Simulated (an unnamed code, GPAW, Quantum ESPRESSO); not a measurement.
# Monolayer T-TaS2: surface electronic structure, part 7 of 9

Aim: the bands that angle-resolved photoemission would see on monolayer T-TaS2, and the vacuum level. The plain 1×1 cell leaves out the charge-density wave that the real sheet forms. Spin–orbit coupling is left out of the bands unless a step names it.

unnamed code, Quantum ESPRESSO 7.5 and GPAW 26.7.0; DFT, LDA, plane-wave PAW, default files, scalar-relativistic (the session's first sound run).

So far, work function, upper face (eV): step 3 (relaxing the atoms, LDA) 5.10; step 4 (bands by layer, LDA) 5.24; step 6 (Quantum ESPRESSO: planar potential) 5.24.

**9. GPAW, plane waves**

This step: DFT, LDA, PAW datasets of GPAW, plane waves, scalar-relativistic (GPAW 26.7.0).

GPAW, with its own PAW datasets and plane waves, is a further check on the main run's cell.

Contents of run.py:

```python
import json
import numpy as np
from ase import Atoms
from ase.parallel import paropen
from gpaw import GPAW, PW, FermiDirac, Mixer, MixerDif, setup_paths

atoms = Atoms(['S', 'Ta', 'S'],
              cell=[[3.28368, -0.0, -0.0], [-1.64184, 2.84375, 0.0], [-0.0, -0.0, 18.048333]],
              scaled_positions=[[0.333333, 0.666667, 0.584482], [0.666667, 0.333333, 0.5], [-0.0, -0.0, 0.415518]],
              pbc=(True, True, True),
              magmoms=[0.0, -0.6, 0.0])
params = dict(mode=PW(420),
              xc='LDA',
              kpts={'size': (12, 12, 1), 'gamma': True},
              occupations=FermiDirac(0.02),
              nbands=-8,
              maxiter=200,
              txt='gs.txt',
              mixer=MixerDif(0.05, 8, 80))
atoms.calc = calc = GPAW(**params)
atoms.get_potential_energy()
ef = calc.get_fermi_level()
nk, ns = len(calc.get_ibz_k_points()), calc.get_number_of_spins()
out = dict(free=atoms.get_potential_energy(force_consistent=True), ef=ef, nel=calc.get_number_of_electrons(), cell=atoms.cell[:], frac=atoms.get_scaled_positions(wrap=False),
           eig=[[calc.get_eigenvalues(k, s) for k in range(nk)] for s in range(ns)], forces=atoms.get_forces(apply_constraint=False), moments=atoms.get_magnetic_moments())
out['v'] = calc.get_electrostatic_potential().mean(axis=(0, 1))
out['site_potential'] = calc.get_atomic_electrostatic_potentials()
dos = calc.dos(shift_fermi_level=False)
e = ef + np.arange(-30, 12, 0.05)
out['e'], out['dos'] = e - ef, dos.raw_dos(e, width=0.12)
kpts = [[0.333333, 0.333333, 0.0], [0.316667, 0.316667, 0.0], [0.3, 0.3, 0.0], [0.283333, 0.283333, 0.0], ..., [0.35, 0.3, 0.0]]  # list cut here
bands = calc.fixed_density(kpts=kpts, symmetry='off', txt='bands.txt', convergence={'bands': -2})
out['band_e'] = [[bands.get_eigenvalues(k, s) for k in range(len(kpts))] for s in range(ns)]
bands.write('bands.gpw', mode='all')
with paropen('out.json', 'w') as f:
    json.dump(out, f, default=lambda a: a.tolist())
```

On the command line:

```console
$ OMP_NUM_THREADS=1 mpirun -n 4 gpaw python run.py > run.log
```

Numbers of over 12 decimals in the logs are rounded to 6 here.

The program printed:

```text
__  _  _
 | _ |_)|_||  |
 |__||  | ||/\| - 26.7.0

units:  Angstrom and eV
cores:  4
OpenMP: True

Versions:

Paths:

Git-hashes:

OMP_NUM_THREADS: 1

Environment variables:
  GPAW_CPUPY:          False
  GPAW_DEBUG:          False
  GPAW_MPI_BACKEND:    cgpaw
  GPAW_MPI_OPTIONS:    None
  GPAW_NO_C_EXTENSION: False
  GPAW_NO_GPU_MPI:     False
  GPAW_TRACE:          False
  GPAW_USE_GPUS:       False

Input parameters:
  mode=PW(ecut=420.0),
  kpts=MonkhorstPack(size=(12, 12, 1), gamma=True),
  maxiter=200,
  mixer=Pulay(name='pulay', nmaxold=8, beta=0.05, weight=80, sigma=0.015, g_ss=None),
  nbands=-8,
  occupations=Occupations(name='fermi-dirac', width=0.02, fixmagmom=False),
  xc=XC(name='LDA')

Diagonalizing LCAO Hamiltonian
Converting LCAO to pw mode

         S

            Ta

       S

Atoms  # Å, Bohr magnetons
|   | symbol |         x |        y |         z |    initial magnetic moments |
|---|--------|-----------|----------|-----------|-----------------------------|
| 0 |      S | -0.000002 | 1.895834 | 10.548926 | ( 0.0000,  0.0000,  0.0000) |
| 1 |     Ta |  1.641842 | 0.947916 |  9.024166 | ( 0.0000,  0.0000, -0.6000) |
| 2 |      S |  0.000000 | 0.000000 |  7.499407 | ( 0.0000,  0.0000,  0.0000) |

Unit cell  # Å
| periodic |         x |         y |         z |   lengths |     angles |
|----------|-----------|-----------|-----------|-----------|------------|
|      yes |  3.283680 | -0.000000 | -0.000000 |  3.283680 |  90.000000 |
|      yes | -1.641840 |  2.843750 |  0.000000 |  3.283680 |  90.000000 |
|      yes | -0.000000 | -0.000000 | 18.048333 | 18.048333 | 120.000003 |

Number of symmetries: 1
Symmetry operations  # r_c * U_cc + t_c -> r_c
|   | kind |            matrix            |
|---|------|------------------------------|
| 0 |  E   |  1, 0, 0,  0, 1, 0,  0, 0, 1 |

BZ-sampling:
  Number of BZ points: 144
  Number of IBZ points: 74

  Monkhorst-Pack size: [12, 12, 1]
  Monkhorst-Pack shift: [0.041667, 0.041667, 0.0]

K-points  # in reciprocal-cell coordinates
|     |                                coordinates |     weight |
|-----|--------------------------------------------|------------|
|   0 | ( -0.00000000,  -0.00000000,   0.00000000) | 0.00694444 |
|   1 | ( -0.00000000,   0.08333333,   0.00000000) | 0.01388889 |
|   2 | ( -0.00000000,   0.16666667,   0.00000000) | 0.01388889 |
|   3 | ( -0.00000000,   0.25000000,   0.00000000) | 0.01388889 |
|   4 | ( -0.00000000,   0.33333333,   0.00000000) | 0.01388889 |
|   5 | ( -0.00000000,   0.41666667,   0.00000000) | 0.01388889 |
|   6 | ( -0.00000000,   0.50000000,   0.00000000) | 0.00694444 |
|   7 | (  0.08333333,  -0.41666667,   0.00000000) | 0.01388889 |
|   8 | (  0.08333333,  -0.33333333,   0.00000000) | 0.01388889 |
|   9 | (  0.08333333,  -0.25000000,   0.00000000) | 0.01388889 |
| ... |                                            |            |
|  73 | (  0.50000000,   0.50000000,   0.00000000) | 0.00694444 |

Plane wave coefficients: 3373
Cutoff: 420.0 eV

Spin-components: 2 (collinear spins)
Bands:           21
Projectors:      16
Spin-degeneracy: 1
Datatype:        complex128

  Storage: CPU
  Wave functions: 167_732_544 bytes (41_933_136 per core)
  Projectors: 91_853_536 bytes (22_963_384 per core)

Parallelization:
  kpt:    4
  domain: 1
  band:   1

Density:
  Valence electrons: 25.0
  Components: 2
  Grid points: [16 16 90]
  Charge: 0.0  # |e|

Potential:
  Grid points: [16 16 90]

species:
  S:
    name:    Sulfur
    Z:       16.0
    valence: 6
    core:    10
    charge:  0.0  # [|e|]
    file:    S.LDA.gz
    compensation charges:
      type: gauss
      rc: 0.24  # [Å]
      lmax: 2
    cutoffs:
      filter: 1.77  # [Å]
      core: 1.66  # [Å]
    projectors
    | kind |    occ | energy [eV] | rcut [Å] |
    |------|--------|-------------|----------|
    |   3s |  2.000 |     -17.278 |    0.974 |
    |   3p |  4.000 |      -7.106 |    0.979 |
    |    s |        |       9.933 |    0.974 |
    |    p |        |      20.105 |    0.979 |
    |    d |        |       0.000 |    0.900 |

    Using partial waves for S as LCAO basis

  Ta:
    name:    Tantalum
    Z:       73.0
    valence: 13
    core:    60
    charge:  0.0  # [|e|]
    file:    Ta.LDA.gz
    compensation charges:
      type: gauss
      rc: 0.42  # [Å]
      lmax: 2
    cutoffs:
      filter: 2.36  # [Å]
      core: 3.45  # [Å]
    projectors
    | kind |    occ | energy [eV] | rcut [Å] |
    |------|--------|-------------|----------|
    |   5s |  2.000 |     -72.979 |    1.365 |
    |   6s |  2.000 |      -5.599 |    1.365 |
    |   5p |  6.000 |     -39.590 |    1.349 |
    |   6p |  0.000 |      -1.483 |    1.349 |
    |   5d |  3.000 |      -3.794 |    1.307 |
    |    d |        |      23.417 |    1.307 |

    Using partial waves for Ta as LCAO basis

Reference energy: -445571.487469  # eV

eigensolver:
  PPCG
  Converge bands: occupied
  niter=2

density mixing:
  Pulay-Mixer
  Linear mixing parameters: 0.05
  Old densities: 8
  Fourier metric: weight=80, sigma=0.015

occupation numbers:
  Fermi-Dirac:
    width: 0.0200  # eV

poisson solver:
  ecut: 3360.0  # eV

xc functional:
  name: None

convergence criteria:
- Maximum [total energy] change in last 3 cyles: 0.0005 eV / valence electron
- Maximum integral of absolute [dens]ity change: 0.0001 electrons / valence electron
- Maximum integral of absolute [eigenst]ate change: 4e-08 eV^2 / valence electron
maximum number of iterations: 200

SCF iterations
|iter     |      energy | eigst |  dens |  magmom |
|---------|-------------|-------|-------|---------|
|iter:   1|  -23.907161 | +0.27 |       |  -0.5990|
|iter:   2|  -23.851136 | -1.19 | -1.04 |  -0.5786|
|iter:   3|  -23.478564 | -1.49 | -1.08 |  -0.4536|
|iter:   4|  -23.450965 | -2.54 | -1.32 |  -0.4168|
|iter:   5|  -23.429492 | -2.18 | -1.39 |  -0.2919|
|iter:   6|  -23.430963 | -2.87 | -1.61 |  -0.1400|
|iter:   7|  -23.430247c| -3.44 | -2.05 |  -0.1101|
|iter:   8|  -23.430429c| -4.25 | -2.30 |  -0.0952|
|iter:   9|  -23.431001c| -4.49 | -2.37 |  -0.0489|
|iter:  10|  -23.431063c| -5.33 | -2.77 |  -0.0424|
|iter:  11|  -23.431198c| -5.33 | -2.83 |  -0.0170|
|iter:  12|  -23.431210c| -6.20 | -3.23 |  -0.0129|
|iter:  13|  -23.431223c| -6.26 | -3.32 |  -0.0044|
|iter:  14|  -23.431225c| -6.89 | -3.76 |  -0.0020|
|iter:  15|  -23.431225c| -7.52c| -4.05c|  -0.0015|

Converged in 15 steps
Energy contributions relative to reference atoms: (reference = -445571.487469)

Energy contributions:
  Kinetic:          25.971006
  Coulomb:         -26.660533
  Zero:             -0.224979
  External:          0.000000
  Xc:              -22.515579
  Entropy:          -0.002279
  Spinorbit:         0.000000
  ----------------------------
  Free energy:     -23.432364
  Extrapolated:    -23.431225

dipole moment: (-3.752004, -9.973350, -0.000012)  # |e|*Ang

Total magnetic moment: (0.000000, 0.000000, -0.001530)

Local magnetic moments
|        x |        y |         z |
|----------|----------|-----------|
| 0.000000 | 0.000000 |  0.000010 |  # S    0
| 0.000000 | 0.000000 | -0.000985 |  # Ta   1
| 0.000000 | 0.000000 |  0.000010 |  # S    2

Fermi level: -0.858
Eigenvalues  # (at kpt = [-0.000, -0.000, 0.000])
| band index |      eig [eV] | occ [0-1] |      eig [eV] | occ [0-1] |
|------------|---------------|-----------|---------------|-----------|
|          0 |       -69.299 |     1.000 |       -69.300 |     1.000 |
|        ... |               |           |               |           |
|          4 |       -15.781 |     1.000 |       -15.781 |     1.000 |
|          5 |       -14.177 |     1.000 |       -14.177 |     1.000 |
|          6 |        -7.318 |     1.000 |        -7.319 |     1.000 |
|          7 |        -4.699 |     1.000 |        -4.699 |     1.000 |
|          8 |        -4.699 |     1.000 |        -4.699 |     1.000 |
|          9 |        -3.607 |     1.000 |        -3.607 |     1.000 |
|         10 |        -1.389 |     1.000 |        -1.389 |     1.000 |
|         11 |        -1.389 |     1.000 |        -1.389 |     1.000 |
|         12 |        -0.727 |     0.001 |        -0.727 |     0.001 |
|         13 |        -0.727 |     0.001 |        -0.727 |     0.001 |
|         14 |        -0.574 |     0.000 |        -0.575 |     0.000 |
|         15 |         3.387 |     0.000 |         3.387 |     0.000 |
|         16 |         3.387 |     0.000 |         3.387 |     0.000 |
|         17 |         3.732 |     0.000 |         3.732 |     0.000 |
|         18 |         3.971 |     0.000 |         3.971 |     0.000 |
|         19 |         4.735 |     0.000 |         4.735 |     0.000 |
|         20 |         4.862 |     0.000 |         4.862 |     0.000 |

No gap
No difference between direct/indirect transitions

Forces  # eV/Ang
|        x |        y |        z |
|----------|----------|----------|
|  0.00009 | -0.00004 |  0.14074 |  # S    0
| -0.00002 |  0.00001 |  0.00005 |  # Ta   1
| -0.00007 |  0.00003 | -0.14065 |  # S    2

  Forces:  0.170  #

Max RSS: 317.426  # MiB
```

Numbers from this step:

| Property | Result |
| --- | --- |
| free energy | -23.43 eV |
| Fermi energy | -0.8575 eV |
| site moments | 0, -0.001, 0 μB |
| absolute magnetization | 0 μB |
| work function, upper face | 5.250 eV |
| work function, lower face | 5.250 eV |

A(k,E), total, spin up over k along the path and E. Zero: Fermi level.

Ten even steps from '0' (0.02 eV⁻¹) to '9' (4.10 eV⁻¹), each cell a mean:
```
220000221247874333341001132132
013321346431013323300001101200
002454100000000010000133331000
022002200000000000014533335300
320000131000000001562000001364
763100002200000155200000000017
014653333451015610000000000120
000013333359994100000000001200
000000000001421232000000022000
000000000015562001332100210000
000000000251014310012333100000
000001334420002356533333200000
000132014433223411232111320000
123201453001210020001332254321
974246312333333345333211113479
124851131134443102213544455521
023113312310001321442124421220
653346652000000013333322233356
443431013200000133231000000034
001000000133333200002200002310
000000000000000000000133331000
000000000000000000000000000000
```
Columns: k along the path (Å⁻¹) from 0 to 3.02; rows upwards: E (eV) from -7.7 to 4.47.

Peaks of A(k,E) at the labelled points: for each region the eleven nearest the zero at most, each over 6 % of that point's highest, and the highest may be left out; weight and spread sum the levels within three half widths or 0.3 eV, so near peaks share levels. Peaks of the spectral function, the first 40 of 56 rows:

```
point  weight on  E (eV)  A (1/eV)  weight near the peak  rms spread of levels (eV)
    K      total   -5.46     15.31                     6                      0.061
    K      total   -3.62     15.26                     6                      0.061
    K      total    1.66     15.55                     6                      0.055
    K      total    4.58     12.73                     4                          0
    K        top   -5.46     4.592                 1.843                      0.062
    K        top   -3.62     4.774                 1.997                      0.064
    K        top    1.68     2.865                 0.988                      0.043
    K        top    4.58     3.072                 0.965                          0
    K     middle   -5.46     1.496                 0.522                      0.048
    K     middle   -3.64     2.671                 0.853                      0.019
    K     middle    1.66     6.078                 2.493                      0.058
    K     middle    4.58     2.826                 0.886                          0
    Γ      total   -6.46     6.399                     2                          0
    Γ      total   -3.84     12.82                     4                          0
    Γ      total   -2.74     6.475                     2                          0
    Γ      total   -0.54     13.04                     4                          0
    Γ      total    0.14     15.01                     6                      0.072
    Γ      total    4.24     13.39                     4                          0
    Γ        top   -6.46     1.594                 0.498                          0
    Γ        top   -3.84     2.239                 0.696                          0
    Γ        top   -2.74     1.914                 0.596                          0
    Γ        top   -0.54     4.735                  1.48                          0
    Γ        top    0.28     2.094                 0.878                      0.075
    Γ        top    4.24     4.517                 1.348                          0
    Γ     middle   -6.46     2.394                 0.749                          0
    Γ     middle   -3.84     4.286                 1.342                          0
    Γ     middle   -2.74     0.704                 0.209                          0
    Γ     middle   -0.52     0.486                 0.106                          0
    Γ     middle    0.14     5.913                 2.091                      0.056
    Γ     middle    4.24     2.832                 0.882                          0
    M      total   -7.02     6.407                     2                          0
    M      total   -4.96     6.719                     2                          0
    M      total   -4.48     6.855                     2                          0
    M      total   -3.92     6.663                     2                          0
    M      total    -2.8     6.542                     2                          0
    M      total   -1.82     6.621                     2                          0
    M      total   -1.24     6.553                     2                          0
    M      total    2.74     6.585                     2                          0
    M      total    3.36     6.632                     2                          0
    M        top   -7.02     1.782                 0.556                          0
```

From the Fermi level. Planar mean, electrostatic potential against z:

```
z (Å)  planar mean, electrostatic potential (eV)
  0.0                                       5.25
  0.5                                       5.25
  1.0                                       5.25
  1.5                                       5.25
  2.0                                       5.25
  2.5                                       5.25
  3.0                                       5.25
  3.5                                       5.25
  4.0                                       5.25
  4.5                                       5.25
  5.0                                       5.23
  5.5                                       5.17
  6.0                                       4.84
  6.5                                       3.21
  7.0                                      -4.05
  7.5                                      -17.6
  8.0                                      -8.05
  8.5                                      -11.6
  9.0                                      -21.8
  9.5                                      -12.8
 10.0                                      -7.54
 10.5                                      -17.5
 11.0                                      -5.38
 11.5                                       2.86
 12.0                                       4.77
 12.5                                       5.15
 13.0                                       5.23
 13.5                                       5.25
 14.0                                       5.25
 14.5                                       5.25
 15.0                                       5.25
 15.5                                       5.25
 16.0                                       5.25
 16.5                                       5.25
 17.0                                       5.25
 17.5                                       5.25
```

The DOS has structure finer than the step of the table below, so its rows give means over 1 eV, whole bins alone (the curve runs from -16.1 to 5.25 eV). Peaks (eV: height): -13.2: 5.18, -5.2: 3.81, -4.2: 3.86, -4.0: 5.85, -2.5: 3.53, 2.5: 2.73, 3.8: 2.61.

DOS against E, zero at the Fermi level; means over each step:

```
E (eV)  DOS (states/eV/cell)
   -15                 0.199
   -14                 0.656
   -13                  3.03
   -12                 0.117
   -11                     0
   -10                     0
    -9                     0
    -8                     0
    -7                 0.376
    -6                  1.52
    -5                  2.54
    -4                  3.49
    -3                  2.15
    -2                  1.73
    -1                 0.710
     0                  1.24
     1                  1.40
     2                  1.50
     3                  1.62
     4                  2.17
```

Levels are drawn here with a half width of 0.1 eV, so heights of A(k,E) don't compare between steps with other widths.

[end of part 7 of 9]

[Logs are printed without paths, hosts, clocks, repeated set-up lines and the standing remarks that a program may print on its own settings, such as how far it seeks lower states.]

[Hosts, paths, dates, database ids (printed as entryN), source tags and the programs' standing remarks are cut or masked in the printed files.]

[Maps of the electrostatic potential energy from the unnamed code leave out the sawtooth potential of an applied field or a dipole correction, so their vacuum need not be flat; work functions include it.]
